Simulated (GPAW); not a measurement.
Records of electronic-structure calculations.

### Near-edge structure at the Si K edge of SiS2 (I-42d)

The structure is tetragonal, space group I-42d (No. 122). Conventional cell: a = 5.420 Å, b = 5.420 Å, c = 8.718 Å, α = 90.00°, β = 90.00°, γ = 90.00°. Nearest to S lie 2 Si at 2.13 Å. Si has 4 S at 2.13 Å nearest. Farther neighbours and most contacts between anions are not listed.

```xyz
6
Lattice="-2.7100 2.7100 4.3590 2.7100 -2.7100 4.3590 2.7100 2.7100 -4.3590" Properties=species:S:1:pos:R:3 pbc="T T T"
S     4.0650    1.2314   -1.0897
S     1.4786    1.3550    5.4487
S    -1.3550    1.4786    3.2692
S     1.2314    1.3550    1.0897
Si    0.0000    2.7100    2.1795
Si    0.0000    0.0000    0.0000
```

| Property | Result |
| --- | --- |
| method | X-ray absorption from dipole matrix elements to empty bands, plane-wave PAW LDA (and 1 further level or step) |
| program | GPAW 26.7.0 |
| settings of one run | absorber element Si, edge K, core hole FCH, cutoff 430 eV, 4×4×4 k-mesh, smearing width 0.02 eV, charge keyword 0 e, hole distance 5.42 Å, k mesh spectrum 5×5×5, empty bands 79, core width tabulated 0.48 eV |
| cost | 9 runs, 8.8 min in all on 2 MPI ranks of Arm Neoverse V1, shared host (the runs of this entry) |
| notes | The holes are only 5.4 Å apart, so the shape is probably not converged with cell size; no larger cell was run here. The mesh is coarse (0.29 Å⁻¹ between points), so small maxima may be mesh ripples. The structure is a published determination, not relaxed. |
| absorber and edge | Si K, atom 5 of the ground-state input (counted from 1) |
| surroundings | 4 S at 2.13 Å (distorted tetrahedral, site symmetry -4) |
| highest intensity below 16 eV | 1.7 eV above the zero, height 4.09 |
| photon energy of the zero, with the added terms | 1831.0 eV (raw 1845.9 eV; LDA puts this hole about 8 eV below PBE, itself good to a few eV) |

From V × 0.91 to V × 1.06 the nearest distance grows by 0.108 Å and the zero moves by -0.03 eV. Above their own zero, the maxima move from 1.8 to 1.7 eV. The Si K edge of atom 5, with 4 S at 2.13 Å (distorted tetrahedral, site symmetry -4), has its highest intensity of the first 16 eV at 1.7 eV above the zero, near 1833 eV in photon energy (LDA puts this hole about 8 eV below PBE, itself good to a few eV), 4.1 times the mean level of the first 20 eV (Gaussian full width 0.9 eV up to 4 eV, rising linearly to 3.5 eV at 25 eV). At the Si K edge of atom 5 polarisation matters most near 4.6 eV, where the curves differ by 1.0 on this scale.

[Logs are printed without paths, hosts, clocks, repeated set-up lines and the standing remarks that a program may print on its own settings, such as how far it seeks lower states.]

[Hosts, paths, dates, database ids (printed as entryN), source tags and the programs' standing remarks are cut or masked in the printed files.]

[Lists of maxima count a maximum above −3 eV only where it reaches 4 % of the highest in the window and stands out from its surroundings by 2 % of it (1.5 % where it reaches 55 %); shoulders and weaker maxima are passed over, and of the rest the first, up to two pre-edge ones and the few strongest are named.]
